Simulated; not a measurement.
**Polarisability and absorbance of two-dimensional H2PtO2 (model structure)**

Wanted: the polarisability per area and the absorbance of a H2PtO2 (model structure) sheet. The cell was made here by substitution or stacking, whether or not such a phase is known.

Method: DFT, PBE, plane-wave PAW, default files, scalar-relativistic, independent-particle optical response without local fields.

### 1. Set-up

The cell holds 5 atoms: 1 Pt, 2 O and 2 H. Cell: a = 3.262 Å, b = 3.262 Å, c = 32.034 Å, α = 90.0°, β = 90.0°, γ = 60.4°. All Ni replaced by Pt in a single layer of NiH2O2. Vacuum lies along c. The height across the vacuum is the one that the program set for its solve, not the one typed.

### 2. Relaxation

Spectra hang on bond lengths, so the cell is first brought to its minimum.

This step: DFT, PBE, plane-wave PAW, default files, scalar-relativistic, relaxation.

Contents of input.yaml:

```yaml
crystal:
  lattice:
    - [3.26174914, 0.0, 0.0]
    - [1.61134631, 2.83594261, 0.0]
    - [0.0, 0.0, 19.98172411]
  atoms:
    - { symbol: Pt, position: [0.33172704, 0.33172704, 0.5] }
    - { symbol: O, position: [0.66345408, 0.66345408, 0.44725202] }
    - { symbol: O, position: [0.0, 0.0, 0.55274798] }
    - { symbol: H, position: [0.66348674, 0.66348674, 0.39698205] }
    - { symbol: H, position: [0.99996735, 0.99996735, 0.60301795] }
  periodic: [true, true, false]
kpoints:
  mp_grid: { grid: [9, 9, 1] }
scf:
  occupations: { method: fermi_dirac, width: 0.05 }
hamiltonian:
  xc: pbe
  pseudopotentials: { kind: paw }
output:
  forces: true
  stress: true
relax:
  f_tol: 0.02
  max_steps: 50
  cell: {}
```

Started as:

```bash
$ dft run input.yaml --threads 4 --pin off --max-ram 8192MiB --backend cpu --events-out ev --progress --plain --runs-dir out
```

Numbers of over 12 decimals in the logs are rounded to 6 here.

What it wrote:

```text
Warning: crystal.periodic: the lattice vector that does not repeat stood 0.000° off the slab's normal, 19.982 Å along it as the deck builds it. The run solves the slab on a vector along the normal, 32.034 Å long, with every atom where it was (on the deck's vector they left 15.86 Å outside them, and the widest stretch free of ions among them is 1.05 Å). A fractional position that the run reports is one of the run's ce [...]
crystal.periodic: the lattice vector that does not repeat stood 0.000° off the slab's normal, 19.982 Å along it as the deck builds it. The run solves the slab on a vector along the normal, 32.034 Å long, with every atom where it was (on the deck's vector they left 15.86 Å outside them, and the widest stretch free of ions among them is 1.05 Å). A fractional position that the run reports is one of the run's cell, which [...]
Engine: dft, x86_64-unknown-linux-gnu
Pseudopotentials: kind: paw
Pseudopotential: Pt, paw, valence charge 18, recommended cutoff 420 eV (normal), Pt.paw
Pseudopotential: O, paw, valence charge 6, recommended cutoff 420 eV (normal), O.paw
Pseudopotential: H, paw, valence charge 1, recommended cutoff 420 eV (normal), H.paw
Functional definition: PBE
  parameter kappa = 0.804
  parameter beta = 0.066725
  exchange = pbe_x(kappa = kappa, mu = beta*pi^2/3)
  correlation = pbe_c(beta = beta)
Crystal: 5 atoms, lattice volume = 296.318 Å³
Basis set: ecut = 420 eV, 5903 PW (Γ), exchange–correlation on 48×48×432 points (8 copies of the dense FFT grid, shifted against one another)
Bands: 21, of which v1, the nominal top of the filled ones, is band 16 counted from 1 (15 counted from 0)
Symmetry: 4 space group operations
Space group: C2/m (ITA 12), of the structure as read, at distance tolerance 6.7e-5 Å
k-points: 25 of 81
Non-local potential: Pt, projectors of the file, l = 0: 3, l = 1: 2, l = 2: 2, l = 3: 1
Non-local potential: O, projectors of the file, l = 0: 2, l = 1: 2, l = 2: 1
Non-local potential: H, projectors of the file, l = 0: 2, l = 1: 1
PAW form: soft (Blöchl's): semilocal exchange-correlation on the pseudo side does not see the compensation charge
PAW one-centre angular grid: Pt, 590 points (default); XC on 64 Gauss nodes
PAW one-centre angular grid: O, 110 points (default); XC on 64 Gauss nodes
PAW one-centre angular grid: H, 110 points (default); XC on 64 Gauss nodes
Initial density: superposition of atomic densities (neutral atoms: chi_scale 0, normalization atom), corrected by the library's trained network
Initial wavefunctions: pseudopotential atomic-orbital guess
Functional: x = pbe(κ = 0.804, μ = 0.219515), c = pbe(β = 0.066725)
SCF iter   1: F=—  HF=-13685.390935 eV  |F-HF|=—  |Δ(HF+E_count)|=         —  Δρ=4.68e-3  dr2=2.30e-1  ethr=1.77e-3  ⟨swp⟩=8.9  Hψ=3286  notcnv=0
preconditioner: auto → LDOS  [metal: Δε(μ)=0.080 eV  Ē_g=10.934 eV  σ=0.050 eV  W_gap=0.35  n_scr=18 (ndim 8)  ℏωp=10.6 eV  f_vac=0.804  D(μ)=2.42/eV (n_scr^D=12)  β→1.0]
SCF iter   2: F=—  HF=-13685.362285 eV  |F-HF|=—  |Δ(HF+E_count)|=   2.86e-2  Δρ=2.13e-3  dr2=8.53e-3  ethr=7.18e-4  ⟨swp⟩=4.0  Hψ=1098  notcnv=0
SCF iter   3: F=—  HF=-13685.367849 eV  |F-HF|=—  |Δ(HF+E_count)|=   5.56e-3  Δρ=2.16e-3  dr2=7.16e-3  ethr=2.67e-5  ⟨swp⟩=3.8  Hψ=1337  notcnv=0
SCF iter   4: F=—  HF=-13685.366622 eV  |F-HF|=—  |Δ(HF+E_count)|=   1.23e-3  Δρ=6.17e-4  dr2=6.40e-4  ethr=2.24e-5  ⟨swp⟩=2.8  Hψ=866  notcnv=0
SCF iter   5: F=—  HF=-13685.367019 eV  |F-HF|=—  |Δ(HF+E_count)|=   3.98e-4  Δρ=1.10e-4  dr2=3.62e-5  ethr=2.00e-6  ⟨swp⟩=3.3  Hψ=1029  notcnv=0
SCF iter   6: F=—  HF=-13685.367054 eV  |F-HF|=—  |Δ(HF+E_count)|=   3.50e-5  Δρ=3.56e-5  dr2=3.90e-6  ethr=1.13e-7  ⟨swp⟩=3.2  Hψ=1158  notcnv=0
SCF iter   7: F=—  HF=-13685.367058 eV  |F-HF|=—  |Δ(HF+E_count)|=   4.11e-6  Δρ=8.46e-6  dr2=1.84e-7  ethr=1.22e-8  ⟨swp⟩=2.7  Hψ=997  notcnv=0
SCF iter   8: F=-13685.367059 eV  HF=-13685.367059 eV  |F-HF|=1.95e-8  |Δ(HF+E_count)|=   3.54e-7  Δρ=1.63e-6  dr2=1.37e-8  ethr=3.13e-10  ⟨swp⟩=6.6  Hψ=2332  notcnv=0
SCF 1 converged in 8 iterations: F = -13685.367059 eV  dr2 = 1.37e-8
  greatest PAW one-centre occupation: 1.000 electrons in one spin orbital (limit 2), on the Pt atom at site 0 (counted from 0), in its partial waves of l = 0
relax step   1: F+E_penalty+E_count = -13685.36705882 eV  Δ(F+E_penalty+E_count) = +0.000e0 eV  max|allowed force component| = 8.044e-1 eV/Å  Δτ_max = 0.0000 Å  P = +10.883 N/m  Ω = 296.318 Å³  fix = [c, alpha, beta]  reactions: c +0.000 N/m; alpha -0.000, beta -0.000 N/m/rad  (8 SCF iters, dr2 threshold 1.00e-7 eV, accepted)
Crystal: 5 atoms, lattice volume = 324.941 Å³
Basis set: ecut = 420 eV, 6339 PW (Γ), exchange–correlation on 48×48×432 points (8 copies of the dense FFT grid, shifted against one another)
Initial density: handed on by an earlier stage of this run
Initial wavefunctions: those handed on with the density
iter 1 solved again at ethr=7.82e-4 eV; its pass at ethr=3.10e-3 eV (dr2=2.50e-1 eV) is discarded
SCF iter   1: F=—  HF=-13685.823404 eV  |F-HF|=—  |Δ(HF+E_count)|=         —  Δρ=9.42e-3  dr2=2.52e-1  ethr=7.82e-4  ⟨swp⟩=1.7  Hψ=3831  notcnv=0
preconditioner: auto → LDOS  [metal: Δε(μ)=0.015 eV  Ē_g=10.803 eV  σ=0.050 eV  W_gap=0.08  n_scr=18 (ndim 8)  ℏωp=10.1 eV  f_vac=0.811  D(μ)=2.66/eV (n_scr^D=12)  β→1.0]
SCF iter   2: F=—  HF=-13685.783780 eV  |F-HF|=—  |Δ(HF+E_count)|=   3.96e-2  Δρ=3.93e-3  dr2=5.18e-2  ethr=7.82e-4  ⟨swp⟩=4.4  Hψ=1260  notcnv=0  defer=2
SCF iter   3: F=—  HF=-13685.777068 eV  |F-HF|=—  |Δ(HF+E_count)|=   6.71e-3  Δρ=1.74e-3  dr2=1.23e-2  ethr=1.62e-4  ⟨swp⟩=3.5  Hψ=1227  notcnv=0
SCF iter   4: F=—  HF=-13685.777868 eV  |F-HF|=—  |Δ(HF+E_count)|=   8.00e-4  Δρ=4.41e-4  dr2=6.06e-4  ethr=3.84e-5  ⟨swp⟩=2.6  Hψ=1027  notcnv=0
SCF iter   5: F=—  HF=-13685.778293 eV  |F-HF|=—  |Δ(HF+E_count)|=   4.25e-4  Δρ=1.12e-4  dr2=3.79e-5  ethr=1.89e-6  ⟨swp⟩=3.0  Hψ=1137  notcnv=0
SCF iter   6: F=—  HF=-13685.778345 eV  |F-HF|=—  |Δ(HF+E_count)|=   5.17e-5  Δρ=4.06e-5  dr2=9.71e-6  ethr=1.18e-7  ⟨swp⟩=3.4  Hψ=1210  notcnv=0
SCF iter   7: F=—  HF=-13685.778345 eV  |F-HF|=—  |Δ(HF+E_count)|=   2.34e-7  Δρ=4.02e-5  dr2=3.06e-6  ethr=3.04e-8  ⟨swp⟩=2.5  Hψ=887  notcnv=0
SCF iter   8: F=-13685.778344 eV  HF=-13685.778344 eV  |F-HF|=2.32e-7  |Δ(HF+E_count)|=   6.17e-7  Δρ=9.39e-6  dr2=1.60e-7  ethr=1.56e-9  ⟨swp⟩=4.8  Hψ=2678  notcnv=0
SCF 2 converged in 8 iterations: F = -13685.778344 eV  dr2 = 1.60e-7
[...]
relax step  11: F+E_penalty+E_count = -13686.01186579 eV  Δ(F+E_penalty+E_count) = -1.710e-4 eV  max|allowed force component| = 3.575e-3 eV/Å  Δτ_max = 0.0024 Å  P = -0.002 N/m  Ω = 361.301 Å³  energy of the carried Pulay correction = -4.095e-2 eV  fix = [c, alpha, beta]  reactions: c -0.000 N/m; alpha -0.000, beta -0.000 N/m/rad  (5 SCF iters, dr2 threshold 8.01e-9 eV, accepted)
relax step  12: F+E_penalty+E_count = -13686.15671787 eV  Δ(F+E_penalty+E_count) = -1.449e-1 eV  max|allowed force component| = 1.551e-2 eV/Å  Δτ_max = 0.0000 Å  P = +1.972 N/m  Ω = 361.301 Å³  fix = [c, alpha, beta]  reactions: c +0.000 N/m; alpha -0.000, beta -0.000 N/m/rad  stress off target by 2.50e0 N/m on what of the cell is left free  SCF on the basis re-selected at this cell (its energy is not comparable with the rows above)  (10 SCF iters)
relax step  13: F+E_penalty+E_count = -13686.18448112 eV  Δ(F+E_penalty+E_count) = -2.776e-2 eV  max|allowed force component| = 2.407e-2 eV/Å  Δτ_max = 0.0421 Å  P = +0.688 N/m  Ω = 373.656 Å³  energy of the carried Pulay correction = -8.239e-3 eV  fix = [c, alpha, beta]  reactions: c +0.000 N/m; alpha +0.000, beta +0.000 N/m/rad  (7 SCF iters, dr2 threshold 5.00e-7 eV, accepted)
relax step  14: F+E_penalty+E_count = -13686.18244520 eV  Δ(F+E_penalty+E_count) = +2.036e-3 eV  max|allowed force component| = 1.745e-1 eV/Å  Δτ_max = 0.0347 Å  P = -0.479 N/m  Ω = 383.532 Å³  energy of the carried Pulay correction = -1.643e-2 eV  fix = [c, alpha, beta]  reactions: c -0.000 N/m; alpha +0.000, beta +0.000 N/m/rad  (6 SCF iters, dr2 threshold 5.00e-7 eV, accepted)
relax step  15: F+E_penalty+E_count = -13686.19019908 eV  Δ(F+E_penalty+E_count) = -7.754e-3 eV  max|allowed force component| = 5.285e-2 eV/Å  Δτ_max = 0.0322 Å  P = -0.049 N/m  Ω = 381.880 Å³  energy of the carried Pulay correction = -1.495e-2 eV  fix = [c, alpha, beta]  reactions: c -0.000 N/m; alpha +0.000, beta +0.000 N/m/rad  (6 SCF iters, dr2 threshold 5.00e-7 eV, accepted)
relax step  16: F+E_penalty+E_count = -13686.19032267 eV  Δ(F+E_penalty+E_count) = -1.236e-4 eV  max|allowed force component| = 2.073e-2 eV/Å  Δτ_max = 0.0039 Å  P = +0.001 N/m  Ω = 381.883 Å³  energy of the carried Pulay correction = -1.495e-2 eV  fix = [c, alpha, beta]  reactions: c -0.000 N/m; alpha +0.000, beta +0.000 N/m/rad  (5 SCF iters, dr2 threshold 1.75e-7 eV, accepted)
relax step  17: F+E_penalty+E_count = -13686.19039904 eV  Δ(F+E_penalty+E_count) = -7.637e-5 eV  max|allowed force component| = 4.923e-3 eV/Å  Δτ_max = 0.0020 Å  P = -0.019 N/m  Ω = 381.812 Å³  energy of the carried Pulay correction = -1.489e-2 eV  fix = [c, alpha, beta]  reactions: c -0.000 N/m; alpha +0.000, beta +0.000 N/m/rad  (6 SCF iters, dr2 threshold 2.69e-8 eV, accepted)
relax step  18: F+E_penalty+E_count = -13686.20943108 eV  Δ(F+E_penalty+E_count) = -1.903e-2 eV  max|allowed force component| = 7.346e-3 eV/Å  Δτ_max = 0.0000 Å  P = +0.091 N/m  Ω = 381.812 Å³  fix = [c, alpha, beta]  reactions: c +0.000 N/m; alpha +0.000, beta +0.000 N/m/rad  stress off target by 2.54e-1 N/m on what of the cell is left free  SCF on the basis re-selected at this cell (its energy is not comparable with the rows above)  (8 SCF iters)
relax step  19: F+E_penalty+E_count = -13686.20911759 eV  Δ(F+E_penalty+E_count) = +3.135e-4 eV  max|allowed force component| = 1.816e-2 eV/Å  Δτ_max = 0.0052 Å  P = +0.031 N/m  Ω = 383.684 Å³  energy of the carried Pulay correction = -1.097e-3 eV  fix = [c, alpha, beta]  reactions: c +0.000 N/m; alpha -0.000, beta -0.000 N/m/rad  (6 SCF iters, dr2 threshold 8.12e-8 eV, accepted)
iter 1 solved again at ethr=3.13e-7 eV; its pass at ethr=3.10e-3 eV (dr2=1.00e-4 eV) is discarded
SCF iter   1: F=—  HF=-13686.209437 eV  |F-HF|=—  |Δ(HF+E_count)|=         —  Δρ=4.54e-5  dr2=4.84e-7  ethr=3.13e-7  ⟨swp⟩=4.8  Hψ=5146  notcnv=0
preconditioner: auto → LDOS  [metal: Δε(μ)=0.020 eV  Ē_g=10.263 eV  σ=0.050 eV  W_gap=0.10  n_scr=18 (ndim 8)  ℏωp=9.3 eV  f_vac=0.834  D(μ)=2.53/eV (n_scr^D=10)  β→1.0]
SCF iter   2: F=—  HF=-13686.210340 eV  |F-HF|=—  |Δ(HF+E_count)|=   9.03e-4  Δρ=7.76e-6  dr2=1.75e-7  ethr=1.51e-9  ⟨swp⟩=4.2  Hψ=1498  notcnv=0
SCF iter   3: F=—  HF=-13686.210336 eV  |F-HF|=—  |Δ(HF+E_count)|=   3.99e-6  Δρ=2.39e-6  dr2=2.24e-8  ethr=5.47e-10  ⟨swp⟩=2.4  Hψ=885  notcnv=0
SCF iter   4: F=—  HF=-13686.210339 eV  |F-HF|=—  |Δ(HF+E_count)|=   2.98e-6  Δρ=1.52e-6  dr2=8.94e-9  ethr=6.99e-11  ⟨swp⟩=3.1  Hψ=981  notcnv=0
SCF iter   5: F=—  HF=-13686.210339 eV  |F-HF|=—  |Δ(HF+E_count)|=   8.06e-8  Δρ=5.28e-7  dr2=1.10e-9  ethr=2.79e-11  ⟨swp⟩=2.3  Hψ=786  notcnv=0
SCF iter   6: F=—  HF=-13686.210339 eV  |F-HF|=—  |Δ(HF+E_count)|=   4.69e-8  Δρ=1.52e-7  dr2=9.90e-11  ethr=3.42e-12  ⟨swp⟩=2.4  Hψ=875  notcnv=0
SCF iter   7: F=-13686.210339 eV  HF=-13686.210339 eV  |F-HF|=2.71e-10  |Δ(HF+E_count)|=   1.12e-8  Δρ=3.51e-8  dr2=2.98e-12  ethr=1.00e-12  ⟨swp⟩=8.9  Hψ=3078  notcnv=0
SCF 20 converged in 7 iterations: F = -13686.210339 eV  dr2 = 2.98e-12
relax step  20: F+E_penalty+E_count = -13686.21033924 eV  Δ(F+E_penalty+E_count) = -1.222e-3 eV  max|allowed force component| = 1.850e-2 eV/Å  Δτ_max = 0.0000 Å  P = +0.037 N/m  Ω = 383.684 Å³  fix = [c, alpha, beta]  reactions: c +0.000 N/m; alpha -0.000, beta -0.000 N/m/rad  stress off target by 3.97e-2 N/m on what of the cell is left free  SCF on the basis re-selected at this cell (its energy is not comparable with the rows above)  (7 SCF iters)
basis re-selected at this cell: Δ(F+E_penalty+E_count) = -1.222e-3 eV, ΔP = +0.006 N/m vs the last step (what re-selecting the basis moved, of the pressure what is left beyond the Pulay correction that the steps carried, after the strain that the cell walked since its last selection, with what the two solves' SCF thresholds leave and, on support functions, any second-order correction that the steps lacked; it is no m [...]
SCF converged after 7 iterations
Free energy (F): -13686.210339 eV
Harris-Foulkes:  -13686.210339 eV  (|F-HF|=2.71e-10)
Internal energy: -13686.190284 eV  (E = F + TS)
E sigma→0 (E₀):  -13686.200312 eV
Entropy (-TS):   -0.020055 eV (-4.011 meV/atom)
Fermi energy:    -2.497250 eV
--- Per-component energies (eV) ---
  E_band       = -763.751319
  E_kinetic    = 1011.060671
  E_local      = -58119.388828  (includes V_loc(G=0)·N_el)
  E_nonlocal   = 302.244372
  E_hartree    = 28455.714506
  E_xc         = -422.880440
  E_vxc        = -508.239773  (∫ρ·V_xc dr)
  E_paw        = -9771.220328  (= ΣΔE_a)
  E_vpaw       = -360.859397  (= ΣTr[D̂ρ^β])
  E_aug_tail   = 0.002452  (compensation charges beyond the density's cutoff)
  E_ewald      = 24858.277311
  E_smearing   = -0.020055  (= −TS)
  E_closure    = 0.000000  (closes the sum)
  Σ components = -13686.210339   (vs F -13686.210339, Δ=0.00e0)
--- Forces (eV/Å), atoms counted from 1 ---
  atom   1  Pt     0.00000000    -0.00000000    -0.00000000
  atom   2  O      0.00478560     0.00278502    -0.01849825
  atom   3  O     -0.00478560    -0.00278502     0.01849825
  atom   4  H      0.00364430     0.00212083     0.01379515
  atom   5  H     -0.00364430    -0.00212083    -0.01379515
  max |Σ_I F_I| component: 1.73e-18 eV/Å
--- 2D stress c σ (N/m, compression-positive) ---
        0.035786      -0.002270      -0.000000
       -0.002270       0.038366      -0.000000
       -0.000000      -0.000000       0.000000
  P = ½ c Tr σ = 0.0371 N/m
--- Relaxed structure (17 steps of the walk, 15 accepted, 3 SCFs on fresh bases) ---
  F+E_penalty+E_count = -13686.21033924 eV   max|allowed force component| = 1.850e-2 eV/Å   (the final SCF, on the basis selected at the relaxed cell)
  cell:  # Å, volume = 383.6841 Å³
    - [3.617692, -0.174814, 0]
    - [1.635194, 3.231779, 0]
    - [0, 0, 32.033905]
  atoms:
    - { symbol: Pt, position: [0.331727, 0.331727042, 0.311884] }
    - { symbol: O, position: [0.646584, 0.646584, 0.287983] }
    - { symbol: O, position: [0.016870, 0.016870, 0.335785] }
    - { symbol: H, position: [0.646661, 0.646661, 0.257534] }
    - { symbol: H, position: [1.016794, 1.016794, 0.366234] }
```

Run time: 17 s. Hardware: 4 threads of AMD EPYC 9R45, shared host; peak memory 0.87 GiB; 60 s of CPU time.

With the open boundary the program solves in a cell lengthened to 32.0 Å along the normal; volumes below are of that cell.

The steps of the relaxation:

| step | energy less that of the first step (eV) | largest force component (eV/Å) | volume (Å³) |
| --- | --- | --- | --- |
| 1 | 0.0000 | 0.8044 | 296.32 |
| 2 | -0.4113 | 0.5661 | 324.94 |
| 3 | -0.6268 | 0.0651 | 354.68 |
| 4 | -0.6300 | 0.0568 | 362.81 |
| 5 | -0.6378 | 0.0359 | 361.05 |
| 6 | -0.6136 | 0.3414 | 357.72 |
| 7 | -0.6420 | 0.0377 | 360.63 |
| 8 | -0.6364 | 0.1365 | 359.91 |
| 9 | -0.6449 | 0.0080 | 361.07 |
| 10 | -0.6446 | 0.0071 | 361.53 |
| 11 | -0.6448 | 0.0036 | 361.30 |
| 12* | -0.7897 | 0.0155 | 361.30 |
| 13 | -0.8174 | 0.0241 | 373.66 |
| 14 | -0.8154 | 0.1745 | 383.53 |
| 15 | -0.8231 | 0.0528 | 381.88 |
| 16 | -0.8233 | 0.0207 | 381.88 |
| 17 | -0.8233 | 0.0049 | 381.81 |
| 18* | -0.8424 | 0.0073 | 381.81 |
| 19 | -0.8421 | 0.0182 | 383.68 |
| 20* | -0.8433 | 0.0185 | 383.68 |

Relaxation steps marked * repeat the geometry before them on a plane-wave basis chosen anew for their cell, so energy and pressure can jump there. Relaxation steps 6, 8 were tried and not accepted.

Forces are held to the 4 operations that the run works with; a distortion that breaks them can't arise in this run.

| cell as run | before | after | change |
| --- | --- | --- | --- |
| a (Å) | 3.262 | 3.622 | +11.0 % |
| b (Å) | 3.262 | 3.622 | +11.0 % |
| γ (°) | 60.40 | 65.93 | +9.2 % |

The atoms that moved most (Å, along periodic axes as changes of fractional coordinates times the final cell, across vacuum about the mean position):

| atom | dx | dy | dz | length |
| --- | --- | --- | --- | --- |
| H5 | 0.088 | 0.051 | -0.317 | 0.333 |
| H4 | -0.088 | -0.051 | 0.317 | 0.333 |
| O2 | -0.089 | -0.052 | 0.288 | 0.306 |
| O3 | 0.089 | 0.052 | -0.288 | 0.306 |

Final coordinates:

```xyz
5
Lattice="3.6177 -0.1748 0.0000 1.6352 3.2318 0.0000 0.0000 0.0000 32.0339" Properties=species:S:1:pos:R:3
Pt    1.7425    1.0141    9.9909
O     3.3964    1.9766    9.2252
O     0.0886    0.0516   10.7565
H     3.3968    1.9768    8.2498
H     5.3411    3.1083   11.7319
```

The relaxation ends with a largest force component of 0.018 eV/Å.

[end of part 1 of 2]

[Logs are printed without paths, hosts, clocks, repeated set-up lines and the standing remarks that a program may print on its own settings, such as how far it seeks lower states.]

[Hosts, paths, dates, database ids (printed as entryN), source tags and the programs' standing remarks are cut or masked in the printed files.]
